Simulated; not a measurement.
# Mo_Al (−1) in a 72-atom cell of AlN (P6_3mc)

How does the lattice of AlN (P6_3mc) respond to Mo_Al at charge −1, and which states lie at the filling edge? The model is a cell of 72 host atoms with 1 Al taken out and 1 Mo put in.

Program: an electronic-structure code. Level of theory: plane-wave PAW DFT, r2SCAN; relaxation and single points of a defect supercell at fixed charge in a uniform background. Results are calculated unless marked as measured.

## 1. The structure

The cell holds 72 atoms: 35 Al, 36 N and 1 Mo. Its edges and angles: a = 9.320 Å, b = 9.320 Å, c = 9.956 Å, α = 90.0°, β = 90.0°, γ = 120.0°. It derives from AlN (space group P6_3mc). Nearest the centre at fractional (0.444, 0.556, 0.500): Mo34 at 0.00 Å, N11 at 1.89 Å, N43 at 1.89 Å, N35 at 1.89 Å, N40 at 1.90 Å, Al9 at 3.07 Å, Al13 at 3.07 Å, Al41 at 3.07 Å. The cell carries charge −1.

Coordinates:

```xyz
72
Lattice="9.3196 0.0000 0.0000 -4.6598 8.0710 0.0000 0.0000 0.0000 9.9565" Properties=species:S:1:pos:R:3 pbc="T T T"
Al    1.5533    0.8968    2.4852
Al    0.0000    1.7936    4.9743
N     1.5533    0.8968    4.3848
N     0.0000    1.7936    1.8957
Al    1.5533    0.8968    7.4634
Al    0.0000    1.7936    9.9525
N     1.5533    0.8968    9.3631
N     0.0000    1.7936    6.8739
Al    0.0000    3.5871    2.4852
Al   -1.5533    4.4839    4.9743
N     0.0000    3.5871    4.3848
N    -1.5533    4.4839    1.8957
Al    0.0000    3.5871    7.4634
Al   -1.5533    4.4839    9.9525
N     0.0000    3.5871    9.3631
N    -1.5533    4.4839    6.8739
Al   -1.5533    6.2774    2.4852
Al   -3.1065    7.1742    4.9743
N    -1.5533    6.2774    4.3848
N    -3.1065    7.1742    1.8957
Al   -1.5533    6.2774    7.4634
Al   -3.1065    7.1742    9.9525
N    -1.5533    6.2774    9.3631
N    -3.1065    7.1742    6.8739
Al    4.6598    0.8968    2.4852
Al    3.1065    1.7936    4.9743
N     4.6598    0.8968    4.3848
N     3.1065    1.7936    1.8957
Al    4.6598    0.8968    7.4634
Al    3.1065    1.7936    9.9525
N     4.6598    0.8968    9.3631
N     3.1065    1.7936    6.8739
Al    3.1065    3.5871    2.4852
Mo    1.5533    4.4839    4.9743
N     3.1065    3.5871    4.3848
N     1.5533    4.4839    1.8957
Al    3.1065    3.5871    7.4634
Al    1.5533    4.4839    9.9525
N     3.1065    3.5871    9.3631
N     1.5533    4.4839    6.8739
Al    1.5533    6.2774    2.4852
Al    0.0000    7.1742    4.9743
N     1.5533    6.2774    4.3848
N     0.0000    7.1742    1.8957
Al    1.5533    6.2774    7.4634
Al    0.0000    7.1742    9.9525
N     1.5533    6.2774    9.3631
N     0.0000    7.1742    6.8739
Al    7.7663    0.8968    2.4852
Al    6.2130    1.7936    4.9743
N     7.7663    0.8968    4.3848
N     6.2130    1.7936    1.8957
Al    7.7663    0.8968    7.4634
Al    6.2130    1.7936    9.9525
N     7.7663    0.8968    9.3631
N     6.2130    1.7936    6.8739
Al    6.2130    3.5871    2.4852
Al    4.6598    4.4839    4.9743
N     6.2130    3.5871    4.3848
N     4.6598    4.4839    1.8957
Al    6.2130    3.5871    7.4634
Al    4.6598    4.4839    9.9525
N     6.2130    3.5871    9.3631
N     4.6598    4.4839    6.8739
Al    4.6598    6.2774    2.4852
Al    3.1065    7.1742    4.9743
N     4.6598    6.2774    4.3848
N     3.1065    7.1742    1.8957
Al    4.6598    6.2774    7.4634
Al    3.1065    7.1742    9.9525
N     4.6598    6.2774    9.3631
N     3.1065    7.1742    6.8739
```

The host's dielectric constants go in as inputs: (4.49, 4.49, 4.72) for the electrons alone, (8.15, 8.15, 9.65) with the ions, computed on the host (DFPT, PBEsol, on the r2SCAN cell), and a cell off the functional's own equilibrium shifts the ionic part.

The cell's shortest repeat is 9.3 Å.

The total moment is held at 4 μB.

## 2. Relaxing the atoms, r2SCAN

Each atom starts 0.05 Å or so off its site in a random direction: a symmetric start keeps its symmetry, and would miss off-centre moves and Jahn–Teller distortions. Forces are taken at one point at (¼, ¼, ¼). The cell holds 1 electron more than the neutral one, with a uniform background that keeps it neutral on the whole. The moment is locked at 4 μB to get this spin state; other moments, where tried, are runs of their own.

Input file qm1_M4.relax/input.yaml:

```yaml
crystal:
  lattice:
    - [9.31956554, 9.0e-08, 0.0]
    - [-4.65978284, 8.07098046, 0.0]
    - [0.0, 0.0, 9.95647772]
  atoms:
    - { symbol: Al, position: [0.22222222, 0.11111111, 0.24960167] }
    - { symbol: Al, position: [0.11111111, 0.22222222, 0.49960167] }
    - { symbol: "N", position: [0.22222222, 0.11111111, 0.44039833] }
    - { symbol: "N", position: [0.11111111, 0.22222222, 0.19039833] }
    - { symbol: Al, position: [0.22222222, 0.11111111, 0.74960167] }
    - { symbol: Al, position: [0.11111111, 0.22222222, 0.99960167] }
    - { symbol: "N", position: [0.22222222, 0.11111111, 0.94039833] }
    - { symbol: "N", position: [0.11111111, 0.22222222, 0.69039833] }
    - { symbol: Al, position: [0.22222222, 0.44444444, 0.24960167] }
    - { symbol: Al, position: [0.11111111, 0.55555556, 0.49960167] }
    - { symbol: "N", position: [0.22222222, 0.44444444, 0.44039833] }
    - { symbol: "N", position: [0.11111111, 0.55555556, 0.19039833] }
    - { symbol: Al, position: [0.22222222, 0.44444444, 0.74960167] }
    - { symbol: Al, position: [0.11111111, 0.55555556, 0.99960167] }
    - { symbol: "N", position: [0.22222222, 0.44444444, 0.94039833] }
    - { symbol: "N", position: [0.11111111, 0.55555556, 0.69039833] }
    - { symbol: Al, position: [0.22222222, 0.77777778, 0.24960167] }
    - { symbol: Al, position: [0.11111111, 0.88888889, 0.49960167] }
    - { symbol: "N", position: [0.22222222, 0.77777778, 0.44039833] }
    - { symbol: "N", position: [0.11111111, 0.88888889, 0.19039833] }
    - { symbol: Al, position: [0.22222222, 0.77777778, 0.74960167] }
    - { symbol: Al, position: [0.11111111, 0.88888889, 0.99960167] }
    - { symbol: "N", position: [0.22222222, 0.77777778, 0.94039833] }
    - { symbol: "N", position: [0.11111111, 0.88888889, 0.69039833] }
    - { symbol: Al, position: [0.55555556, 0.11111111, 0.24960167] }
    - { symbol: Al, position: [0.44444444, 0.22222222, 0.49960167] }
    - { symbol: "N", position: [0.55555556, 0.11111111, 0.44039833] }
    - { symbol: "N", position: [0.44444444, 0.22222222, 0.19039833] }
    - { symbol: Al, position: [0.55555556, 0.11111111, 0.74960167] }
    - { symbol: Al, position: [0.44444444, 0.22222222, 0.99960167] }
    - { symbol: "N", position: [0.55555556, 0.11111111, 0.94039833] }
    - { symbol: "N", position: [0.44444444, 0.22222222, 0.69039833] }
    - { symbol: Al, position: [0.55555556, 0.44444444, 0.24960167] }
    - { symbol: Mo, position: [0.44444444, 0.55555556, 0.49960167], spin: 4.0 }
    - { symbol: "N", position: [0.55555556, 0.44444444, 0.44039833] }
    - { symbol: "N", position: [0.44444444, 0.55555556, 0.19039833] }
    - { symbol: Al, position: [0.55555556, 0.44444444, 0.74960167] }
    - { symbol: Al, position: [0.44444444, 0.55555556, 0.99960167] }
    - { symbol: "N", position: [0.55555556, 0.44444444, 0.94039833] }
    - { symbol: "N", position: [0.44444444, 0.55555556, 0.69039833] }
    - { symbol: Al, position: [0.55555556, 0.77777778, 0.24960167] }
    - { symbol: Al, position: [0.44444444, 0.88888889, 0.49960167] }
    - { symbol: "N", position: [0.55555556, 0.77777778, 0.44039833] }
    - { symbol: "N", position: [0.44444444, 0.88888889, 0.19039833] }
    - { symbol: Al, position: [0.55555556, 0.77777778, 0.74960167] }
    - { symbol: Al, position: [0.44444444, 0.88888889, 0.99960167] }
    - { symbol: "N", position: [0.55555556, 0.77777778, 0.94039833] }
    - { symbol: "N", position: [0.44444444, 0.88888889, 0.69039833] }
    - { symbol: Al, position: [0.88888889, 0.11111111, 0.24960167] }
    - { symbol: Al, position: [0.77777778, 0.22222222, 0.49960167] }
    - { symbol: "N", position: [0.88888889, 0.11111111, 0.44039833] }
    - { symbol: "N", position: [0.77777778, 0.22222222, 0.19039833] }
    - { symbol: Al, position: [0.88888889, 0.11111111, 0.74960167] }
    - { symbol: Al, position: [0.77777778, 0.22222222, 0.99960167] }
    - { symbol: "N", position: [0.88888889, 0.11111111, 0.94039833] }
    - { symbol: "N", position: [0.77777778, 0.22222222, 0.69039833] }
    - { symbol: Al, position: [0.88888889, 0.44444444, 0.24960167] }
    - { symbol: Al, position: [0.77777778, 0.55555556, 0.49960167] }
    - { symbol: "N", position: [0.88888889, 0.44444444, 0.44039833] }
    - { symbol: "N", position: [0.77777778, 0.55555556, 0.19039833] }
    - { symbol: Al, position: [0.88888889, 0.44444444, 0.74960167] }
    - { symbol: Al, position: [0.77777778, 0.55555556, 0.99960167] }
    - { symbol: "N", position: [0.88888889, 0.44444444, 0.94039833] }
    - { symbol: "N", position: [0.77777778, 0.55555556, 0.69039833] }
    - { symbol: Al, position: [0.88888889, 0.77777778, 0.24960167] }
    - { symbol: Al, position: [0.77777778, 0.88888889, 0.49960167] }
    - { symbol: "N", position: [0.88888889, 0.77777778, 0.44039833] }
    - { symbol: "N", position: [0.77777778, 0.88888889, 0.19039833] }
    - { symbol: Al, position: [0.88888889, 0.77777778, 0.74960167] }
    - { symbol: Al, position: [0.77777778, 0.88888889, 0.99960167] }
    - { symbol: "N", position: [0.88888889, 0.77777778, 0.94039833] }
    - { symbol: "N", position: [0.77777778, 0.88888889, 0.69039833] }
  host:
    repeats: [3, 3, 2]
    atoms:
      - { symbol: Al, position: [0.66666667, 0.33333333, 0.49920333] }
      - { symbol: Al, position: [0.33333333, 0.66666667, 0.99920333] }
      - { symbol: "N", position: [0.66666667, 0.33333333, 0.88079667] }
      - { symbol: "N", position: [0.33333333, 0.66666667, 0.38079667] }
total_charge: -1
basis:
  ecutwfc: 500
  xc_grid: 2
hamiltonian:
  xc: r2scan
  pseudopotentials: { kind: paw, paw: { folder: soft_1 } }
kpoints:
  mp_grid: { grid: [1, 1, 1], shift: [0.25, 0.25, 0.25] }
magnetization:
  spin_polarized: true
  initial_magnetization: 4
  spin_locking: { lock_magnetization: hard }
scf:
  occupations: { method: fixed }
  max_iter: 60
output:
  forces: true
  charged_corrections:
    epsilon: [4.49, 4.49, 4.72]
    static_epsilon: [8.15, 8.15, 9.65]
    defect_position: [0.444444, 0.555556, 0.499602]
relax:
  f_tol: 0.02
  max_steps: 80
  random_displacement: { amplitude: 0.05, seed: 2639 }
checkpoint:
  write: "../qm1_M4.relax.run"
  compress: false
  write_wavefunctions: true
  write_every: 100000
```

On the command line:

```bash
$ dft run input.yaml --threads 4 --pin off --max-ram 15073MiB --backend cpu --events-out ev --progress --plain --runs-dir out
```

Numbers of over 12 decimals in the logs are rounded to 6 here.

The program printed:

```text
[... repeated set-up lines and file paths are left out, and long positions are rounded to six places ...]
Warning: This run holds its total moment fixed (magnetization.spin_locking.lock_magnetization: hard) and mixes its density by anderson or broyden (scf.mixing.algorithm, typed or taken by auto). [...]
Engine: dft, aarch64-unknown-linux-gnu
Pseudopotentials: kind: paw
Pseudopotential: Al, paw, valence charge 3, recommended cutoff 500 eV (meta_gga), soft_1/Al.paw
Pseudopotential: N, paw, valence charge 5, recommended cutoff 500 eV (meta_gga), soft_1/N.paw
Pseudopotential: Mo, paw, valence charge 14, recommended cutoff 500 eV (meta_gga), soft_1/Mo.paw
Functional definition: r2SCAN
  parameter k0 = 0.174
  parameter k1 = 0.065
  parameter a1 = 4.9479
  exchange = r2scan_x(k0 = k0, k1 = k1, a1 = a1)
  correlation = r2scan_c
Crystal: 72 atoms, lattice volume = 748.907 Å³
Basis set: ecut = 500 eV, 18913 PW (Γ), exchange–correlation on 144×144×150 points (8 copies of the dense FFT grid, shifted against one another)
Bands: 224, of which v1, the nominal top of the filled ones, is band 150 counted from 1 (149 counted from 0)
Symmetry: 1 space group operations
k-points: 1
Non-local potential: Al, projectors of the file, l = 0: 2, l = 1: 2, l = 2: 1
Non-local potential: N, projectors of the file, l = 0: 2, l = 1: 2, l = 2: 1
Non-local potential: Mo, projectors of the file, l = 0: 3, l = 1: 2, l = 2: 2, l = 3: 1
PAW form: soft (Blöchl's): semilocal exchange-correlation on the pseudo side does not see the compensation charge
PAW frozen core: Al, regenerated for the run's functional (the file was generated under x = pbe(κ = 0.804, μ = 0.219515), c = pbe(β = 0.066725))
PAW frozen core: N, regenerated for the run's functional (the file was generated under x = pbe(κ = 0.804, μ = 0.219515), c = pbe(β = 0.066725))
PAW frozen core: Mo, regenerated for the run's functional (the file was generated under x = pbe(κ = 0.804, μ = 0.219515), c = pbe(β = 0.066725))
PAW one-centre angular grid: Al, 302 points (default); XC on 160 Gauss nodes
PAW one-centre angular grid: N, 302 points (default); XC on 160 Gauss nodes
PAW one-centre angular grid: Mo, 590 points (default); XC on 160 Gauss nodes
Initial density: superposition of atomic densities (chi_scale 0.1, normalization cell, long waves kept (reshape's long-wave potential 0.04 eV rms))
Starting moments: Σ|m| = 4 μB on 1 of 72 sites
Initial wavefunctions: pseudopotential atomic-orbital guess
Functional: x = r2scan, c = r2scan; τ floored in thin density (d = 2e-4 eV/Å³)
SCF iter   1: F=—  HF=-37865.695828 eV  |F-HF|=—  |Δ(HF+E_count)|=         —  Δρ=7.01e-2 (↑7.01e-2 ↓6.74e-2)  dr2=1.61e2  dr2_τ=5.00e0  dr2_m=2.40e0  M=4.000 μB ∫|m|=4.104 μB  β_m=1.20  ethr=3.10e-3  ⟨swp⟩=4.5  Hψ=1472  notcnv=0  defer=133
preconditioner: auto → Resta (q_TF=auto, 2.342 Å⁻¹)  ε∞=3.4  [insulator: Δε(μ)=0.185 eV  Ē_g=15.000 eV  n_scr=162 (ndim 8)  ℏωp=23.2 eV  f_vac=0.000  ε∞_Penn≈3.4]
spin=Collinear: Resta preconditioning applied to the charge; magnetization (m = ρ↑ − ρ↓) channel mixes plain (no charge-response kernel on spin).
SCF iter   2: F=—  HF=-37835.870623 eV  |F-HF|=—  |Δ(HF+E_count)|=    2.98e1  Δρ=3.45e-2 (↑3.44e-2 ↓3.45e-2)  dr2=4.30e1  dr2_τ=3.87e-1  dr2_m=7.21e-2  M=4.000 μB ∫|m|=4.162 μB  β_m=1.20  ethr=3.10e-3  ⟨swp⟩=3.0  Hψ=783  notcnv=0  defer=141  κ⁻¹=1.0e0(r=1)
SCF iter   3: F=—  HF=-37831.708195 eV  |F-HF|=—  |Δ(HF+E_count)|=    4.16e0  Δρ=1.81e-2 (↑1.77e-2 ↓1.81e-2)  dr2=6.40e0  dr2_τ=6.10e-2  dr2_m=4.72e-2  M=4.000 μB ∫|m|=4.193 μB  β_m=1.20  ethr=3.10e-3  ⟨swp⟩=2.5  Hψ=696  notcnv=0  defer=137  κ⁻¹=8.5e-2(r=2)
SCF iter   4: F=—  HF=-37832.360787 eV  |F-HF|=—  |Δ(HF+E_count)|=   6.53e-1  Δρ=1.20e-2 (↑1.19e-2 ↓1.20e-2)  dr2=2.14e0  dr2_τ=3.26e-2  dr2_m=1.04e-3  M=4.000 μB ∫|m|=4.163 μB  β_m=1.20  ethr=2.13e-3  ⟨swp⟩=2.0  Hψ=471  notcnv=0  defer=141  κ⁻¹=8.6e-3(r=3)
SCF iter   5: F=—  HF=-37832.556512 eV  |F-HF|=—  |Δ(HF+E_count)|=   1.96e-1  Δρ=3.06e-3 (↑3.06e-3 ↓3.02e-3)  dr2=1.70e-1  dr2_τ=3.05e-3  dr2_m=8.06e-4  M=4.000 μB ∫|m|=4.153 μB  β_m=1.20  ethr=7.14e-4  ⟨swp⟩=2.0  Hψ=323  notcnv=0  defer=141  κ⁻¹=1.3e-3(r=4)
SCF iter   6: F=—  HF=-37832.580491 eV  |F-HF|=—  |Δ(HF+E_count)|=   2.40e-2  Δρ=9.57e-4 (↑9.13e-4 ↓9.57e-4)  dr2=1.21e-2  dr2_τ=5.16e-4  dr2_m=9.81e-4  M=4.000 μB ∫|m|=4.153 μB  β_m=1.20  ethr=5.66e-5  ⟨swp⟩=2.5  Hψ=545  notcnv=0  defer=144  κ⁻¹=5.4e-4(r=5)
SCF iter   7: F=—  HF=-37832.584968 eV  |F-HF|=—  |Δ(HF+E_count)|=   4.48e-3  Δρ=6.32e-4 (↑6.32e-4 ↓6.18e-4)  dr2=5.73e-3  dr2_τ=1.12e-4  dr2_m=8.52e-6  M=4.000 μB ∫|m|=4.148 μB  β_m=1.20  ethr=4.03e-6  ⟨swp⟩=2.5  Hψ=472  notcnv=0  defer=144  κ⁻¹=1.8e-5(r=6)
SCF iter   8: F=—  HF=-37832.584857 eV  |F-HF|=—  |Δ(HF+E_count)|=   1.11e-4  Δρ=2.86e-4 (↑2.75e-4 ↓2.86e-4)  dr2=1.28e-3  dr2_τ=2.81e-5  dr2_m=1.06e-5  M=4.000 μB ∫|m|=4.145 μB  β_m=1.20  ethr=1.91e-6  ⟨swp⟩=2.0  Hψ=684  notcnv=0  defer=144  κ⁻¹=6.9e-6(r=7)
SCF iter   9: F=—  HF=-37832.585248 eV  |F-HF|=—  |Δ(HF+E_count)|=   3.91e-4  Δρ=6.96e-5 (↑6.96e-5 ↓6.19e-5)  dr2=1.17e-4  dr2_τ=1.53e-6  dr2_m=1.99e-6  M=4.000 μB ∫|m|=4.147 μB  β_m=1.20  ethr=4.26e-7  ⟨swp⟩=2.0  Hψ=616  notcnv=0  defer=144  κ⁻¹=1.2e-6(r=8)
[...]
relax step   8: F+E_penalty+E_count = -37836.97687569 eV  Δ(F+E_penalty+E_count) = -1.251e-4 eV  max|allowed force component| = 6.471e-3 eV/Å  Δτ_max = 0.0053 Å  (7 SCF iters, accepted)
NSCF: frozen V_eff on 1 k-points
the band table was solved once a step of the walk had ended and its energy, with any forces and stress, was formed, with the checks that follow a solve (2458 applications of the Hamiltonian). They found nothing against the state; [...]
iter 1 solved again at ethr=1.82e-11 eV; its pass at ethr=3.10e-3 eV (dr2=5.46e-8 eV) is discarded
SCF iter   1: F=—  HF=-37836.976876 eV  |F-HF|=—  |Δ(HF+E_count)|=         —  Δρ=2.04e-6 (↑1.48e-6 ↓2.04e-6)  dr2=5.46e-8  dr2_τ=1.28e-9  dr2_m=2.96e-9  M=4.000 μB ∫|m|=4.155 μB  β_m=1.20  ethr=1.82e-11  ⟨swp⟩=1.0  Hψ=1246  notcnv=0
SCF iter   2: F=-37836.976876 eV  HF=-37836.976876 eV  |F-HF|=2.21e-8  |Δ(HF+E_count)|=   3.40e-8  Δρ=1.24e-6 (↑1.11e-6 ↓1.24e-6)  dr2=3.01e-8  dr2_τ=3.86e-10  dr2_m=4.99e-10  M=4.000 μB ∫|m|=4.155 μB  ethr=1.82e-11  ⟨swp⟩=3.0  Hψ=1056  notcnv=0
SCF 9 converged in 2 iterations: F = -37836.976876 eV  dr2 = 3.01e-8
NSCF: frozen V_eff on 1 k-points
the band table was solved once a step of the walk had ended and its energy, with any forces and stress, was formed, with the checks that follow a solve (1613 applications of the Hamiltonian). They found nothing against the state; [...]
SCF converged after 2 iterations
Stability not checked: this state was not tested for a lower state beside it, because the mixer in use, unlike msr1, does not test its closes by its own steps (another_mixer; see scf.mixing.algorithm and scf.lower_state_search)
Magnetization: 4.0000 μB (152.0000 up, 148.0000 down)
Absolute magnetization: 4.1589 μB (∫|ρ↑−ρ↓|, with the PAW one-centre terms)
Spin contamination: 0.0209 ħ² per cell (⟨S²⟩ above its minimum at these occupations)
Per-site moments (μB) at R_I (Å): [(0.000155766, 0.776935), (0.00675283, 0.751129), (0.00881204, 0.773849), [... 69 left out ...]
Free energy (F): -37836.976876 eV
Harris-Foulkes:  -37836.976876 eV  (|F-HF|=2.21e-8)
Internal energy: -37836.976876 eV  (E = F + TS)
E sigma→0 (E₀):  -37836.976876 eV
Fermi energy:    10.490942 (↑ 10.490942, ↓ 7.001151) eV
--- Per-component energies (eV) ---
  E_band       = 262.711907
  E_kinetic    = 6104.319673
  E_local      = -9222.811451  (includes V_loc(G=0)·N_el)
  E_nonlocal   = 1718.218995
  E_hartree    = 3472.300846
  E_xc         = -3614.371996
  E_vxc        = -4474.845953  (∫ρ·V_xc dr)
  E_paw        = -24537.300312  (= ΣΔE_a)
  E_vpaw       = -1049.216338  (= ΣTr[D̂ρ^β])
  E_aug_tail   = 0.000342  (compensation charges beyond the density's cutoff)
  E_vtau       = 242.445586  (kinetic-family band-sum trace: ∫τ·v_τ [+ j·A + Jᵃ·Aᵃ] dr)
  E_ewald      = -11753.943657
  E_core_change = -3.389317  (= ΣΔE_core)
  E_smearing   = -0.000000  (= −TS)
  E_closure    = -0.000000  (closes the sum)
  E_deformation_potential = -17.509447  (in the stress; not in F)
  Σ components = -37836.976876   (vs F -37836.976876, Δ=0.00e0)
--- Forces (eV/Å), atoms counted from 1 ---
  atom   1  Al     0.00007090    -0.00053641     0.00006333
  atom   2  Al    -0.00323555    -0.00297141    -0.00038058
  [... 6 atoms left out ...]
  atom   9  Al     0.00090805     0.00040430    -0.00226813
  [... 1 atom left out ...]
  atom  11  N      0.00394581    -0.00238054    -0.00012824
  [... 1 atom left out ...]
  atom  13  Al    -0.00051761     0.00024837     0.00114054
  [... 20 atoms left out ...]
  atom  34  Mo    -0.00094072     0.00660851     0.00212856
  atom  35  N      0.00146655    -0.00361851    -0.00252231
  [... 1 atom left out ...]
  atom  37  Al     0.00036165     0.00077335     0.00009463
  [... 2 atoms left out ...]
  atom  40  N     -0.00032281    -0.00059764     0.00274071
  atom  41  Al     0.00002152    -0.00143355    -0.00293820
  [... 1 atom left out ...]
  atom  43  N      0.00018238    -0.00362988    -0.00004199
  [... 1 atom left out ...]
  atom  45  Al     0.00006260     0.00014295    -0.00034514
  [... 27 atoms left out ...]
  max |Σ_I F_I| component: 2.10e-2 eV/Å
--- Charged-cell corrections in eV (Makov–Payne, q = -1.000 e, ε = [8.150, 8.150, 9.650]) ---
  F (periodic)     = -37836.976876  (uncorrected; the corrections below are reported, never added to it)
  E_corr1          = +0.262777  (monopole, q²α_M/2ε̄L, of the cell on which ε is isotropic)
  F Makov-Payne    = -37836.714098  (F + E_corr1; no measured alignment; for a localised charge, not one spread in a band: unchecked)
  no potential alignment in this run, which stands beside a crystal: run the host's input off dft write-host-input, and read the two finished runs by dft place-levels (neither reads a slab, a wire or a sheet, whose cell leaves a vacuum)
--- Band table (eV) ---
  k-point 0 ↑: bands = ["-53.4627", "-27.1183", "-27.0682", "-27.0055", [... 216 left out ...] "18.1397", "18.2167", "18.3058", "18.4604"]
  k-point 0 ↓: bands = ["-51.3177", "-24.9804", "-24.6808", "-24.2583", [... 216 left out ...] "18.2372", "18.2930", "18.3859", "18.5889"]
--- Relaxed structure (8 steps of the walk, 7 accepted, 0 SCFs on fresh bases) ---
  F+E_penalty+E_count = -37836.97687569 eV   max|allowed force component| = 6.471e-3 eV/Å
  atoms:
    - { symbol: Al, position: [0.222875, 0.110825, 0.249396] }
    - { symbol: Al, position: [0.111871, 0.220467, 0.500521] }
    [... 6 atoms left out ...]
    - { symbol: Al, position: [0.216259, 0.440554, 0.243883] }
    [... 1 atom left out ...]
    - { symbol: N, position: [0.189975, 0.425799, 0.428309] }
    [... 1 atom left out ...]
    - { symbol: Al, position: [0.221868, 0.444258, 0.752270] }
    [... 20 atoms left out ...]
    - { symbol: Mo, position: [0.430306, 0.554517, 0.499182] }
    - { symbol: N, position: [0.569756, 0.435500, 0.432430] }
    [... 1 atom left out ...]
    - { symbol: Al, position: [0.556574, 0.443949, 0.752179] }
    [... 2 atoms left out ...]
    - { symbol: N, position: [0.445667, 0.556144, 0.710215] }
    - { symbol: Al, position: [0.559971, 0.782856, 0.247104] }
    [... 1 atom left out ...]
    - { symbol: N, position: [0.574022, 0.804089, 0.431890] }
    [... 1 atom left out ...]
    - { symbol: Al, position: [0.556787, 0.779517, 0.752646] }
    [... 27 atoms left out ...]
```

Elapsed: 4.3 min, on 4 threads of Arm Neoverse V1, shared host; peak memory 2.8 GiB.

(Part 1 of 2 ends here.)

[Logs are printed without paths, hosts, clocks, repeated set-up lines and the standing remarks that a program may print on its own settings, such as how far it seeks lower states.]

[Hosts, paths, dates, database ids (printed as entryN), source tags and the programs' standing remarks are cut or masked in the printed files.]

[A defect's name tells the site on which it was built; relaxed atoms can leave that site.]

[For some hosts the program warned that the k-mesh of the response run may be too coarse for force constants and the static dielectric constant; such warnings are not shown here.]
